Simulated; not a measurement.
# CeSiI: parallel and opposed starts, part 3 of 3

A self-consistent run ends on one state, which hangs on the start. Several orders of CeSiI are therefore started and their energies compared.

Plane-wave spin-polarised DFT; first run at PBE with U = 6 eV on Ce f; each input names its own settings.

So far, largest site moment (μB): step 2 (start 1: ferro ++) 0.989; step 3 (order 2, typed as antiferro +−) 0.997; step 4 (start 3: antiferro q=(0,1/2,0) +−+−) 0.996.

In doubt: a part-filled 4f shell, where there is one, can sit in one of many states (steps 5, 6, 7), so energies may not be the lowest and differences between runs may mislead; couplings from runs with rigid moments are approximate, which bears on exchange couplings and what follows from them; derivatives with an open 4f shell can jump between states (in some of the runs), which bears on exchange couplings and what follows from them.

## Step 5: Run 4 (antiferro q=(0,1/2,0) +−−+)

Level of this step: PBE with U = 6 eV on Ce f; plane-wave spin-polarised DFT, collinear, default PAW files, self-consistent single point.

A self-consistent run from these starting moments shows which magnetic state they lead to.

The shells start from the occupation matrices of the lowest run so far, in the hope that the orders share one orbital state.

The cell is doubled to 12 atoms to hold this order.

File input.yaml:

```yaml
crystal:
  lattice:
    - [4.1976715464, 0.0, 0.0]
    - [-4.1976715464, 7.270580392, 0.0]
    - [0.0, 0.0, 12.16839672]
  atoms:
    - { symbol: Ce, position: [0.0, 0.0, 0.835244], spin: 1.0 }
    - { symbol: Ce, position: [0.0, 0.5, 0.835244], spin: -1.0 }
    - { symbol: Ce, position: [0.0, 0.0, 0.164756], spin: -1.0 }
    - { symbol: Ce, position: [0.0, 0.5, 0.164756], spin: 1.0 }
    - { symbol: Si, position: [0.33333333, 0.333333335, 0.99491056] }
    - { symbol: Si, position: [0.33333333, 0.833333335, 0.99491056] }
    - { symbol: Si, position: [0.66666667, 0.166666665, 0.00508944] }
    - { symbol: Si, position: [0.66666667, 0.666666665, 0.00508944] }
    - { symbol: I, position: [0.33333333, 0.333333335, 0.34240298] }
    - { symbol: I, position: [0.33333333, 0.833333335, 0.34240298] }
    - { symbol: I, position: [0.66666667, 0.166666665, 0.65759702] }
    - { symbol: I, position: [0.66666667, 0.666666665, 0.65759702] }
magnetization:
  spin_polarized: true
kpoints:
  mp_grid: { grid: [8, 4, 4] }
hamiltonian:
  xc: pbe
  hubbard:
    occupation_matrices:
      a0_more:
        matrix:
          - [0.0044, -0.0001, -0.0002, 0.0, 0.0001, 0.0002, -0.0012]
          - [-0.0001, 0.1577, 0.2634, 0.0249, 0.0159, -0.2388, -0.0004]
          - [-0.0002, 0.2634, 0.4626, 0.0445, 0.0251, -0.414, -0.0001]
          - [0.0, 0.0249, 0.0445, 0.012, 0.0021, -0.0392, 0.0]
          - [0.0001, 0.0159, 0.0251, 0.0021, 0.0096, -0.0229, -0.0001]
          - [0.0002, -0.2388, -0.414, -0.0392, -0.0229, 0.3773, 0.0002]
          - [-0.0012, -0.0004, -0.0001, 0.0, -0.0001, 0.0002, 0.0063]
      a0_less:
        matrix:
          - [0.004, 0.0, 0.0, 0.0, 0.0, 0.0, -0.0012]
          - [0.0, 0.0047, -0.0002, 0.0, 0.0011, 0.0002, 0.0]
          - [0.0, -0.0002, 0.0046, 0.001, 0.0, 0.0003, 0.0]
          - [0.0, 0.0, 0.001, 0.0073, -0.0001, 0.0001, 0.0]
          - [0.0, 0.0011, 0.0, -0.0001, 0.0073, 0.0001, 0.0001]
          - [0.0, 0.0002, 0.0003, 0.0001, 0.0001, 0.0021, 0.0]
          - [-0.0012, 0.0, 0.0, 0.0, 0.0001, 0.0, 0.0057]
      a1_more:
        matrix:
          - [0.0044, -0.0001, -0.0002, 0.0, 0.0001, 0.0002, -0.0012]
          - [-0.0001, 0.1577, 0.2634, 0.0249, 0.0159, -0.2388, -0.0004]
          - [-0.0002, 0.2634, 0.4626, 0.0445, 0.0251, -0.414, -0.0002]
          - [0.0, 0.0249, 0.0445, 0.012, 0.0021, -0.0392, 0.0]
          - [0.0001, 0.0159, 0.0251, 0.0021, 0.0096, -0.0229, -0.0001]
          - [0.0002, -0.2388, -0.414, -0.0392, -0.0229, 0.3773, 0.0002]
          - [-0.0012, -0.0004, -0.0002, 0.0, -0.0001, 0.0002, 0.0063]
      a1_less:
        matrix:
          - [0.004, 0.0, 0.0, 0.0, 0.0, 0.0, -0.0012]
          - [0.0, 0.0047, -0.0002, 0.0, 0.0011, 0.0002, 0.0]
          - [0.0, -0.0002, 0.0046, 0.001, 0.0, 0.0003, 0.0]
          - [0.0, 0.0, 0.001, 0.0073, -0.0001, 0.0001, 0.0]
          - [0.0, 0.0011, 0.0, -0.0001, 0.0073, 0.0001, 0.0001]
          - [0.0, 0.0002, 0.0003, 0.0001, 0.0001, 0.0021, 0.0]
          - [-0.0012, 0.0, 0.0, 0.0, 0.0001, 0.0, 0.0057]
    sites:
      - { site: 0, l: f, u_eff: 6.0, starting_ns: [{ spin: up, occupation_matrix: a0_more }, { spin: down, occupation_matrix: a0_less }] }
      - { site: 1, l: f, u_eff: 6.0, starting_ns: [{ spin: up, occupation_matrix: a0_less }, { spin: down, occupation_matrix: a0_more }] }
      - { site: 2, l: f, u_eff: 6.0, starting_ns: [{ spin: up, occupation_matrix: a1_less }, { spin: down, occupation_matrix: a1_more }] }
      - { site: 3, l: f, u_eff: 6.0, starting_ns: [{ spin: up, occupation_matrix: a1_more }, { spin: down, occupation_matrix: a1_less }] }
scf:
  occupations: { method: fermi_dirac, width: 0.1 }
  lower_state_search: "off"
checkpoint:
  write: ground.run
  compress: false
  write_wavefunctions: false
  write_every: 100000
```

On the command line:

```console
dft run input.yaml --threads 4 --pin off --max-ram 8192MiB --backend cpu --events-out ev --progress --plain --runs-dir out
```

Numbers of over 12 decimals in the logs are rounded to 6 here.

Output:

```text
[...]
Crystal: 12 atoms, lattice volume = 371.373 Å³
Basis set: ecut = 420 eV, 7235 PW (Γ)
Bands: 82, of which v1, the nominal top of the filled ones, is band 66 counted from 1 (65 counted from 0)
Symmetry: 1 space group operations
k-points: 68 of 128 (time reversal used)
[...]
Starting moments: Σ|m| = 4 μB on 4 of 12 sites
[...]
k-point 0 ↑: bands = [... 62 lower, 7.2864, 7.4517, 7.8838, 8.4301, 8.6668, 8.7637, 10.1178, 10.1583, ... 32 higher]
  k-point 1 ↑: bands = [... 62 lower, 7.3733, 7.4595, 7.8615, 8.5618, 8.6628, 8.7593, 10.1113, 10.1512, ... 32 higher]
  k-point 2 ↑: bands = [... 62 lower, 7.4558, 7.4651, 7.8489, 8.6587, 8.6725, 8.7549, 10.1050, 10.1444, ... 32 higher]
  k-point 67 ↓: bands = [... 62 lower, 7.4690, 7.4760, 9.2858, 9.3070, 9.3928, 9.4015, 10.9052, 10.9059, ... 32 higher]
Occupation matrices written to <dir>
[key lines of the parts left out:]
SCF converged after 21 iterations (19 of them on 82 bands)
Magnetization: 0.0000 μB (66.0000 up, 66.0000 down)
Free energy (F): -58907.254494 eV
Fermi energy:    9.113870 eV
```

The job ended after 3.8 min (4 threads of Arm Neoverse V2, shared host; peak memory 3.9 GiB).

The run ends antiferromagnetic, with moments up to 0.996 μB, 0.130 meV an atom below the first run in free energy.

## Step 6: Start 5: antiferro +−

An open shell under U can end in several orbital states, so this order is run again from the occupation matrices of the lowest run so far.

input.yaml, as its differences from that of step 5:

```diff
@@ -3,3 +3,3 @@
     - [4.1976715464, 0.0, 0.0]
-    - [-4.1976715464, 7.270580392, 0.0]
+    - [-2.0988357732, 3.635290196, 0.0]
     - [0.0, 0.0, 12.16839672]
@@ -7,13 +7,7 @@
     - { symbol: Ce, position: [0.0, 0.0, 0.835244], spin: 1.0 }
-    - { symbol: Ce, position: [0.0, 0.5, 0.835244], spin: -1.0 }
     - { symbol: Ce, position: [0.0, 0.0, 0.164756], spin: -1.0 }
-    - { symbol: Ce, position: [0.0, 0.5, 0.164756], spin: 1.0 }
-    - { symbol: Si, position: [0.33333333, 0.333333335, 0.99491056] }
-    - { symbol: Si, position: [0.33333333, 0.833333335, 0.99491056] }
-    - { symbol: Si, position: [0.66666667, 0.166666665, 0.00508944] }
-    - { symbol: Si, position: [0.66666667, 0.666666665, 0.00508944] }
-    - { symbol: I, position: [0.33333333, 0.333333335, 0.34240298] }
-    - { symbol: I, position: [0.33333333, 0.833333335, 0.34240298] }
-    - { symbol: I, position: [0.66666667, 0.166666665, 0.65759702] }
-    - { symbol: I, position: [0.66666667, 0.666666665, 0.65759702] }
+    - { symbol: Si, position: [0.33333333, 0.66666667, 0.99491056] }
+    - { symbol: Si, position: [0.66666667, 0.33333333, 0.00508944] }
+    - { symbol: I, position: [0.33333333, 0.66666667, 0.34240298] }
+    - { symbol: I, position: [0.66666667, 0.33333333, 0.65759702] }
 magnetization:
@@ -21,3 +15,3 @@
 kpoints:
-  mp_grid: { grid: [8, 4, 4] }
+  mp_grid: { grid: [8, 8, 4] }
 hamiltonian:
@@ -64,5 +58,3 @@
       - { site: 0, l: f, u_eff: 6.0, starting_ns: [{ spin: up, occupation_matrix: a0_more }, { spin: down, occupation_matrix: a0_less }] }
-      - { site: 1, l: f, u_eff: 6.0, starting_ns: [{ spin: up, occupation_matrix: a0_less }, { spin: down, occupation_matrix: a0_more }] }
-      - { site: 2, l: f, u_eff: 6.0, starting_ns: [{ spin: up, occupation_matrix: a1_less }, { spin: down, occupation_matrix: a1_more }] }
-      - { site: 3, l: f, u_eff: 6.0, starting_ns: [{ spin: up, occupation_matrix: a1_more }, { spin: down, occupation_matrix: a1_less }] }
+      - { site: 1, l: f, u_eff: 6.0, starting_ns: [{ spin: up, occupation_matrix: a1_less }, { spin: down, occupation_matrix: a1_more }] }
 scf:
```

Output:

```text
[...]
Crystal: 6 atoms, lattice volume = 185.687 Å³
Basis set: ecut = 420 eV, 3599 PW (Γ)
Bands: 41, of which v1, the nominal top of the filled ones, is band 33 counted from 1 (32 counted from 0)
Symmetry: 1 space group operations
k-points: 132 of 256 (time reversal used)
[...]
Starting moments: Σ|m| = 2 μB on 2 of 6 sites
[...]
k-point 0 ↑: bands = [... 29 lower, 6.8806, 6.9140, 7.8841, 8.4287, 8.6669, 8.7623, 10.1194, 10.1607, ... 15 higher]
  k-point 1 ↑: bands = [... 29 lower, 6.9069, 6.9402, 7.8618, 8.5603, 8.6629, 8.7581, 10.1130, 10.1537, ... 15 higher]
  k-point 2 ↑: bands = [... 29 lower, 6.9287, 6.9621, 7.8492, 8.6587, 8.6710, 8.7538, 10.1068, 10.1469, ... 15 higher]
  k-point 131 ↓: bands = [... 29 lower, 6.5296, 6.8727, 7.4351, 7.4513, 10.5801, 11.0708, 11.3328, 11.8261, ... 15 higher]
Occupation matrices written to <dir>
[key lines of the parts left out:]
SCF converged after 19 iterations (17 of them on 41 bands)
Magnetization: 0.0000 μB (33.0000 up, 33.0000 down)
Free energy (F): -29453.627650 eV
Fermi energy:    9.113924 eV
```

Elapsed: 2.7 min, on 4 threads; peak memory 2.3 GiB.

The run ends antiferromagnetic, with moments up to 0.997 μB, 0.197 meV an atom below the first run in free energy.

It ends on the same state as the earlier run of this order.

## Step 7: Start 6: ferro ++

The same order again, its shells started from the orbital state of the lowest run.

input.yaml, as its differences from that of step 6:

```diff
@@ -7,3 +7,3 @@
     - { symbol: Ce, position: [0.0, 0.0, 0.835244], spin: 1.0 }
-    - { symbol: Ce, position: [0.0, 0.0, 0.164756], spin: -1.0 }
+    - { symbol: Ce, position: [0.0, 0.0, 0.164756], spin: 1.0 }
     - { symbol: Si, position: [0.33333333, 0.66666667, 0.99491056] }
@@ -58,3 +58,3 @@
       - { site: 0, l: f, u_eff: 6.0, starting_ns: [{ spin: up, occupation_matrix: a0_more }, { spin: down, occupation_matrix: a0_less }] }
-      - { site: 1, l: f, u_eff: 6.0, starting_ns: [{ spin: up, occupation_matrix: a1_less }, { spin: down, occupation_matrix: a1_more }] }
+      - { site: 1, l: f, u_eff: 6.0, starting_ns: [{ spin: up, occupation_matrix: a1_more }, { spin: down, occupation_matrix: a1_less }] }
 scf:
```

Output:

```text
[...]
Crystal: 6 atoms, lattice volume = 185.687 Å³
Basis set: ecut = 420 eV, 3599 PW (Γ)
Bands: 41, of which v1, the nominal top of the filled ones, is band 33 counted from 1 (32 counted from 0)
Symmetry: 1 space group operations
k-points: 132 of 256 (time reversal used)
[...]
Starting moments: Σ|m| = 2 μB on 2 of 6 sites
[...]
k-point 0 ↑: bands = [... 29 lower, 6.7398, 6.8798, 6.9442, 7.8911, 8.3713, 8.6591, 8.7660, 10.0721, ... 15 higher]
  k-point 1 ↑: bands = [... 29 lower, 6.6921, 6.9061, 6.9698, 7.8688, 8.5051, 8.6552, 8.7614, 10.0642, ... 15 higher]
  k-point 2 ↑: bands = [... 29 lower, 6.6718, 6.9278, 6.9919, 7.8568, 8.6163, 8.6512, 8.7567, 10.0565, ... 15 higher]
  k-point 131 ↓: bands = [... 29 lower, 6.8846, 7.4502, 7.4537, 10.6069, 11.1171, 11.4358, 12.1087, 12.2773, ... 15 higher]
Occupation matrices written to <dir>
[key lines of the parts left out:]
SCF converged after 19 iterations (17 of them on 41 bands)
Magnetization: 2.0211 μB (34.0106 up, 31.9894 down)
Free energy (F): -29453.626468 eV
Fermi energy:    9.112712 eV
```

It took 2.7 min on 4 threads; peak memory 2.3 GiB; 11 min of CPU time.

The run ends ferromagnetic, with moments up to 0.989 μB.

It ends on the same state as the earlier run of this order.

## Step 8: Energies of the orders

Lowest of the starts tried; no proof of the ground state. Ranking, by row:

| typed order | final state | order kept | energy over the lowest (meV an atom) | energy (meV a magnetic atom) | largest moment (μB) | net moment (μB a cell) | atoms |
| --- | --- | --- | --- | --- | --- | --- | --- |
| antiferro q=(0,1/2,0) +-+- | antiferromagnetic | yes | 0 | 0 | 0.996 | 0 | 12 |
| antiferro +- | antiferromagnetic | yes | 0.012 | 0.035 | 0.997 | 0 | 6 |
| antiferro q=(0,1/2,0) +--+ | antiferromagnetic | yes | 0.079 | 0.237 | 0.996 | 0 | 12 |
| ferro ++ | ferromagnetic | yes | 0.209 | 0.626 | 0.989 | 2.021 | 6 |

## Step 9: Against a Heisenberg model

Couplings from a run on the lowest state (rigid moments), the nearest shells, then any above a tenth of the largest J:

```csv
pair,distance (Å),mean J (meV),range within the shell (meV)
Ce–Ce,4.01,0.0490,0
Ce–Ce,4.20,-0.0546,0.061
Ce–Ce,5.80,-0.0245,0.016
Ce–Ce,7.27,0.00484,0
Ce–Ce,8.16,2.0e-5,0
Ce–Ce,8.30,-0.0173,0.028
Ce–Ce,8.40,-0.00129,0
Ce–Ce,9.18,1.7e-6,0
Ce–Ce,9.30,0.00467,0.019
```

With E = −Σ J e·e over ordered pairs, summed pair by pair out to 11.71 Å, the orders cost (meV a magnetic atom):

```
               typed order  self-consistent  from the couplings
antiferro q=(0,1/2,0) +-+-              0.0                 0.0
              antiferro +-              0.0                 0.4
antiferro q=(0,1/2,0) +--+              0.2                 0.4
                  ferro ++              0.6                 0.7
```

## Step 10: Results

```yaml
lowest_state_found: antiferromagnetic (typed antiferro q=(0,1/2,0) +−+−)
largest_site_moment_in_that_state: 0.996 μB
net_moment_a_cell_in_that_state: 0 μB
next_state: antiferromagnetic, 0.0352 meV a magnetic atom higher
```

In words: Of the runs that finished, the antiferromagnetic state from the start «antiferro q=(0,1/2,0) +−+−» lies lowest, with moments up to 0.996 μB, 0.035 meV a magnetic atom below the next, another antiferromagnetic state. The two lowest states lie so close that the mesh, the functional or spin–orbit coupling could swap them. The moments on Ce change by no more than 1 % between the orders, so they keep their size. A coupling run on the lowest state with moments reads a negative rotation (-0.39 meV a cell at q = (0.00, 0.20, -0.25) of its cell, a point of a coarse mesh), so another order, collinear or not, may lie lower; for orders in the ranking the self-consistent energies outweigh this reading. The couplings rank the orders otherwise than the self-consistent runs; why was not tested. The smearing matters: by the energies extrapolated to zero width, «antiferro +−» would come first. These are free energies at a smearing of 0.1 eV; extrapolated to zero width the step to the next state is -0.0222 meV a magnetic atom.

To bear in mind: Only free energies at a smearing of 0.1 eV are compared; with states at the Fermi level the differences shift at zero width. Only 4 distinct collinear end states were compared; further patterns, canted and longer-period orders are not in the ranking. The cell is a computed entry of a database, at its computed volume; whether it is the phase that this substance takes at low temperature was not checked, so the results belong to this structure alone. The program's own search for lower states was off in the run that this rests on. Compounds of Ce, Sm and Yb can be of mixed valence; a U then imposes a local moment that the real crystal need not have. Open f shells have many stationary orbital fillings and no spin–orbit coupling acts here, so the state need not be the lowest and spin-only moments miss the orbital part.

[Logs and program files are shortened in this print: banners, set-up blocks, solver, clock and traceback lines can be left out without a mark of their own.]

[Logs are printed without paths, hosts, clocks, repeated set-up lines and the standing remarks that a program may print on its own settings, such as how far it seeks lower states.]

[Hosts, paths, dates, database ids (printed as entryN), source tags and the programs' standing remarks are cut or masked in the printed files.]

[Where a cell is said to come from a database of computed structures, the database is the Materials Project.]
